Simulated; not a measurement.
**Screened interactions in AgBr (Fm-3m)**

Aim: U, U′ and J for the Ag d shell of AgBr (Fm-3m).

Method: non-magnetic PBE, then constrained RPA, plane waves, PAW.

The database entry behind the starting cell differs from later determinations by our own check (about 0.6 % short of the room-temperature cell), so it need not match the best structure at ambient conditions.

## (1) The structure

Symmetry: Fm-3m, No. 225, cubic system. Conventional cell: a = 5.740 Å, b = 5.740 Å, c = 5.740 Å, α = 90.00°, β = 90.00°, γ = 90.00°. Nearest to Ag lie 6 Br at 2.87 Å. Nearest to Br lie 6 Ag at 2.87 Å. Farther neighbours and most contacts between anions are not listed.

The cell and positions come from the Crystallography Open Database and are kept as given unless a step says otherwise. The default PAW set here is soft_2. Its files were made with PBE.

## (2) PBE bands and orbital weights

This step: DFT, PBE, plane waves, PAW.

The input, input.yaml:

```yaml
crystal:
  lattice:
    - [0.0, -2.87015, -2.87015]
    - [2.87015, 0.0, -2.87015]
    - [2.87015, -2.87015, 0.0]
  atoms:
    - { symbol: Ag, position: [0.0, 0.0, 0.0] }
    - { symbol: Br, position: [0.5, 0.5, 0.5] }
kpoints:
  mp_grid: { grid: [12, 12, 12] }
  band_path:
    path:
      - [[0.0, 0.0, 0.0], [0.5, 0.0, 0.5], [0.625, 0.25, 0.625]]
      - [[0.375, 0.375, 0.75], [0.0, 0.0, 0.0], [0.5, 0.5, 0.5], [0.5, 0.25, 0.75], [0.5, 0.0, 0.5]]
    npoints: 10
hamiltonian:
  xc: pbe
scf:
  occupations: { method: gaussian, width: 0.08 }
  n_extra_bands: 19
  max_iter: 150
output:
  eigenvalues: true
  forces: true
  stress: true
  fatbands: true
  write_density: true
  write_potential: true
  elf: true
  volumetric_format: npy
```

The run is started by

```
dft run input.yaml --threads 4 --pin off --max-ram 9216MiB --backend cpu --events-out ev --progress --plain --runs-dir out
```

Numbers of over 12 decimals in the logs are rounded to 6 here.

Output:

```text
scf.n_extra_bands = 19 over 13 filled bands (N_el = 26.0): the run solves 32 bands
Engine: dft, aarch64-unknown-linux-gnu
Pseudopotentials: kind: paw
Pseudopotential: Ag, paw, valence charge 19, recommended cutoff 420 eV (normal), Ag.paw
Pseudopotential: Br, paw, valence charge 7, recommended cutoff 420 eV (normal), Br.paw
Functional definition: PBE
  parameter kappa = 0.804
  parameter beta = 0.066725
  exchange = pbe_x(kappa = kappa, mu = beta*pi^2/3)
  correlation = pbe_c(beta = beta)
Crystal: 2 atoms, lattice volume = 47.287 Å³
Basis set: ecut = 420 eV, 941 PW (Γ), exchange–correlation on 60×60×60 points (8 copies of the dense FFT grid, shifted against one another)
Bands: 32, of which v1, the nominal top of the filled ones, is band 13 counted from 1 (12 counted from 0)
Symmetry: 48 space group operations
Space group: Fm-3m (ITA 225), of the structure as read, at distance tolerance 3.6e-5 Å
k-points: 72 of 1728
Non-local potential: Ag, projectors of the file, l = 0: 3, l = 1: 2, l = 2: 2, l = 3: 1
Non-local potential: Br, projectors of the file, l = 0: 2, l = 1: 2, l = 2: 2
PAW form: soft (Blöchl's): semilocal exchange-correlation on the pseudo side does not see the compensation charge
PAW one-centre angular grid: Ag, 590 points (default); XC on 64 Gauss nodes
PAW one-centre angular grid: Br, 110 points (default); XC on 64 Gauss nodes
Initial density: superposition of atomic densities (neutral atoms: chi_scale 0, normalization atom), corrected by the library's trained network
Initial wavefunctions: pseudopotential atomic-orbital guess
Functional: x = pbe(κ = 0.804, μ = 0.219515), c = pbe(β = 0.066725)
SCF iter   1: F=—  HF=-10374.347770 eV  |F-HF|=—  |Δ(HF+E_count)|=         —  Δρ=4.07e-4  dr2=5.34e-5  ethr=1.77e-3  ⟨swp⟩=5.9  Hψ=10079  notcnv=0  defer=627
preconditioner: auto → none  [insulator: Δε(μ)=0.670 eV  Ē_g=21.355 eV  σ=0.080 eV  W_gap=1.00  n_scr=14 (ndim 8)  ℏωp=22.9 eV  f_vac=0.022  D(μ)=0.00/eV (n_scr^D=0)  ε∞_Penn≈2.2]
SCF iter   2: F=—  HF=-10374.348942 eV  |F-HF|=—  |Δ(HF+E_count)|=   1.17e-3  Δρ=2.16e-4  dr2=1.01e-5  ethr=2.05e-7  ⟨swp⟩=3.1  Hψ=4462  notcnv=0  defer=691
SCF iter   3: F=—  HF=-10374.348967 eV  |F-HF|=—  |Δ(HF+E_count)|=   2.48e-5  Δρ=1.23e-4  dr2=5.49e-6  ethr=3.88e-8  ⟨swp⟩=2.0  Hψ=2194  notcnv=0  defer=691
SCF iter   4: F=—  HF=-10374.348969 eV  |F-HF|=—  |Δ(HF+E_count)|=   1.46e-6  Δρ=4.40e-5  dr2=2.43e-7  ethr=2.11e-8  ⟨swp⟩=2.2  Hψ=1846  notcnv=0  defer=691
iter 5 did not close the SCF: its close was put off for the readings that it lacked (scf_convergence_deferred on its scf_iter line)
SCF iter   5: F=-10374.348971 eV  HF=-10374.348971 eV  |F-HF|=2.19e-8  |Δ(HF+E_count)|=   2.09e-6  Δρ=8.33e-6  dr2=3.19e-8  ethr=9.34e-10  ⟨swp⟩=2.0  Hψ=2158  notcnv=0  defer=691
SCF iter   6: F=-10374.348971 eV  HF=-10374.348971 eV  |F-HF|=5.46e-12  |Δ(HF+E_count)|=   6.59e-9  Δρ=2.58e-6  dr2=2.87e-9  ethr=1.23e-10  ⟨swp⟩=13.0  Hψ=16606  notcnv=0
SCF 1 converged in 6 iterations: F = -10374.348971 eV  dr2 = 2.87e-9
  greatest PAW one-centre occupation: 1.000 electrons in one spin orbital (limit 2), on the Ag atom at site 0 (counted from 0), in its partial waves of l = 0
NSCF: frozen V_eff on 62 k-points
SCF converged after 6 iterations
Free energy (F): -10374.348971 eV
Harris-Foulkes:  -10374.348971 eV  (|F-HF|=5.46e-12)
Internal energy: -10374.348971 eV  (E = F + TS)
E sigma→0 (E₀):  -10374.348971 eV
Fermi energy:    8.554235 eV
--- Per-component energies (eV) ---
  E_band       = -361.617174
  E_kinetic    = 661.706097
  E_local      = -3325.081747  (includes V_loc(G=0)·N_el)
  E_nonlocal   = 153.892075
  E_hartree    = 1456.073551
  E_xc         = -447.554467
  E_vxc        = -336.076278  (∫ρ·V_xc dr)
  E_paw        = -6152.066284  (= ΣΔE_a)
  E_vpaw       = -428.208610  (= ΣTr[D̂ρ^β])
  E_aug_tail   = 0.000319  (compensation charges beyond the density's cutoff)
  E_ewald      = -2721.318514
  E_smearing   = -0.000000  (= −TS)
  E_closure    = 0.000000  (closes the sum)
  Σ components = -10374.348971   (vs F -10374.348971, Δ=0.00e0)
--- Forces (eV/Å), atoms counted from 1 ---
  atom   1  Ag    -0.00000000    -0.00000000    -0.00000000
  atom   2  Br     0.00000000     0.00000000     0.00000000
  max |Σ_I F_I| component: 1.50e-29 eV/Å
--- Stress (GPa, compression-positive) ---
        2.321633      -0.000000      -0.000000
       -0.000000       2.321633       0.000000
        0.000000      -0.000000       2.321633
  P = ⅓ Tr σ = 2.3216 GPa (23.216 kbar)
--- Band table (eV; the first three rows and the last of 72) ---
  k-point 0: bands = [... 9 lower, 5.4100, 6.2727, 6.2727, 6.2727, 8.8801, 18.1309, 18.1309, 18.1309, ... 15 higher]
  k-point 1: bands = [... 9 lower, 5.4296, 6.0457, 6.5221, 6.5221, 9.3094, 17.3408, 18.0169, 18.0169, ... 15 higher]
  k-point 2: bands = [... 9 lower, 5.4838, 5.8784, 6.9764, 6.9764, 10.1914, 16.2542, 17.3558, 17.3558, ... 15 higher]
  k-point 71: bands = [... 9 lower, 5.8330, 5.9179, 5.9179, 6.6759, 11.9946, 15.3536, 15.8834, 15.8834, ... 15 higher]
```

The job ended after 1.9 s (4 threads of Arm Neoverse V2, shared host; peak memory 0.39 GiB; 7 s of CPU time).

In the SCF lines HF is the Harris–Foulkes energy and dr2 the Hartree energy of the density residual, in eV; the loop may stop once dr2 is under the threshold and the program's other checks hold. Hψ counts applications of the Hamiltonian.

Numbers from this step:

- pressure: 2.322 GPa
- filled bands: 13
- gap: 0.6723 eV
- valence top at: L
- conduction bottom at: Γ
- least direct gap: 2.607 eV

The gap is indirect, with the least direct gap 1.94 eV higher.

Electronic bands along the path, in eV, zero at the Fermi level:

| point | band 10 | band 11 | band 12 | band 13 | band 14 | band 15 | band 16 | band 17 |
| --- | --- | --- | --- | --- | --- | --- | --- | --- |
| Γ | -3.14 | -2.28 | -2.28 | -2.28 | 0.33 | 9.58 | 9.58 | 9.58 |
| halfway | -3.06 | -2.21 | -2.21 | -1.99 | 2.94 | 6.34 | 7.47 | 9.14 |
| X | -2.98 | -2.73 | -2.73 | -2.63 | 1.25 | 6.71 | 8.72 | 10.70 |
| halfway | -2.75 | -2.69 | -2.48 | -2.34 | 1.67 | 6.72 | 8.46 | 10.06 |
| U | -2.78 | -2.56 | -2.37 | -1.55 | 2.62 | 6.49 | 7.89 | 8.84 |
| jump to K | -2.78 | -2.56 | -2.37 | -1.55 | 2.62 | 6.49 | 7.89 | 8.84 |
| halfway | -2.91 | -2.40 | -2.14 | -0.56 | 3.44 | 6.14 | 7.13 | 7.46 |
| Γ | -3.14 | -2.28 | -2.28 | -2.28 | 0.33 | 9.58 | 9.58 | 9.58 |
| halfway | -2.99 | -2.66 | -1.12 | -1.12 | 2.53 | 6.81 | 7.89 | 7.89 |
| L | -2.84 | -2.50 | -0.35 | -0.35 | 3.39 | 6.25 | 6.42 | 6.42 |
| halfway | -2.83 | -2.55 | -1.55 | -0.96 | 4.15 | 4.90 | 7.49 | 7.58 |
| W | -2.72 | -2.64 | -2.64 | -1.88 | 3.44 | 6.80 | 7.33 | 7.33 |
| halfway | -2.73 | -2.73 | -2.68 | -2.12 | 2.11 | 6.81 | 8.23 | 8.77 |
| X | -2.98 | -2.73 | -2.73 | -2.63 | 1.25 | 6.71 | 8.72 | 10.70 |

Of the projections kept (Ag 4d, Br 4p), the largest for each band there; the rest of the weight can lie on other orbitals:

| point | band 10 | band 11 | band 12 | band 13 | band 14 | band 15 | band 16 | band 17 |
| --- | --- | --- | --- | --- | --- | --- | --- | --- |
| Γ | Ag 4d 1.00 | Br 4p 0.99 | Br 4p 0.99 | Br 4p 0.99 | - | - | - | - |
| X | Ag 4d 1.00 | Ag 4d 1.00 | Ag 4d 1.00 | Ag 4d 0.96 | - | Ag 4d 0.01 | Br 4p 0.01 | Br 4p 0.01 |
| U | Ag 4d 1.00 | Ag 4d 0.87 | Ag 4d 0.76 | Br 4p 0.50 | Br 4p 0.13 | Br 4p 0.03 | Br 4p 0.01 | Br 4p 0.01 |
| K | Ag 4d 1.00 | Ag 4d 0.87 | Ag 4d 0.76 | Br 4p 0.50 | Br 4p 0.13 | Br 4p 0.03 | Br 4p 0.01 | Br 4p 0.01 |
| Γ | Ag 4d 1.00 | Br 4p 0.99 | Br 4p 0.99 | Br 4p 0.99 | - | - | - | - |
| L | Ag 4d 1.00 | Ag 4d 0.85 | Br 4p 0.59 | Br 4p 0.59 | - | Br 4p 0.28 | - | - |

Valence density in the ac plane of the conventional cell at fractional y = 0.000, with atoms of Ag and Br within 0.2 Å of it. It is the smooth field of the valence electrons, not physical close to the nuclei.

Values in e/Å³, 16 rows by 16 columns, each cell a mean:
```
15  8  2  0  0  1  1  1  1  1  1  0  0  1  4 12
 5  3  1  0  0  0  1  1  1  1  1  0  0  0  1  4
 1  0  0  0  0  0  0  1  1  0  0  0  0  0  0  1
 0  0  0  0  0  0  0  0  0  0  0  0  0  0  0  0
 0  0  0  0  0  0  0  0  0  0  0  0  0  0  0  0
 1  1  0  0  0  0  1  2  2  1  0  0  0  0  1  1
 1  1  1  0  0  0  3  8 10  5  1  0  0  0  1  1
 0  1  1  0  0  1  5 15 18 10  2  0  0  1  1  1
 1  1  1  0  0  1  4 12 15  8  2  0  0  1  1  1
 1  1  1  0  0  0  1  4  5  3  1  0  0  0  1  1
 1  0  0  0  0  0  0  1  1  0  0  0  0  0  0  1
 0  0  0  0  0  0  0  0  0  0  0  0  0  0  0  0
 0  0  0  0  0  0  0  0  0  0  0  0  0  0  0  0
 2  1  0  0  0  0  1  1  1  1  0  0  0  0  1  2
10  5  1  0  0  0  1  1  1  1  1  0  0  0  3  8
18 10  2  0  0  1  1  1  0  1  1  0  0  1  5 15
```
Columns run along a (5.7 Å), rows up along c (5.7 Å), edges of the conventional cell, whose origin can differ from the input's. Atoms in or near the plane, at fractional coordinates: Ag at (0.50, 0.50), Ag at (0.00, 0.00), Br at (0.00, 0.50), Br at (0.50, 0.00).

ELF in the ac plane of the conventional cell at fractional y = 0.000, with atoms of Ag and Br within 0.2 Å of it. It is the smooth field of the valence electrons, not physical close to the nuclei.

Ten even steps from '0' (0.02) to '9' (0.84), each cell a mean:
```
8641398215961257
6421389879951145
2210158998630012
1110013343210011
6641001111001356
9984112443102699
4896124676313895
0496126897414971
1596125786413982
7995114564213898
9863001222101589
4321001111100133
1100135666410011
4310269999841124
7631389548961246
9741497104961268
```
Columns run along a (5.7 Å), rows up along c (5.7 Å), edges of the conventional cell, whose origin can differ from the input's. Atoms in or near the plane, at fractional coordinates: Ag at (0.50, 0.50), Ag at (0.00, 0.00), Br at (0.00, 0.50), Br at (0.50, 0.00).

(Continued in part 2 of 2.)

[Paths, hosts, dates, memory and timing lines, banners, echoed tables and standing remarks are left out of the program output.]

[Logs are printed without paths, hosts, clocks, repeated set-up lines and the standing remarks that a program may print on its own settings, such as how far it seeks lower states.]

[Runs of the session that timed out or met a known fault of the program may be left out.]

[Hosts, paths, dates, database ids (printed as entryN), source tags and the programs' standing remarks are cut or masked in the printed files.]
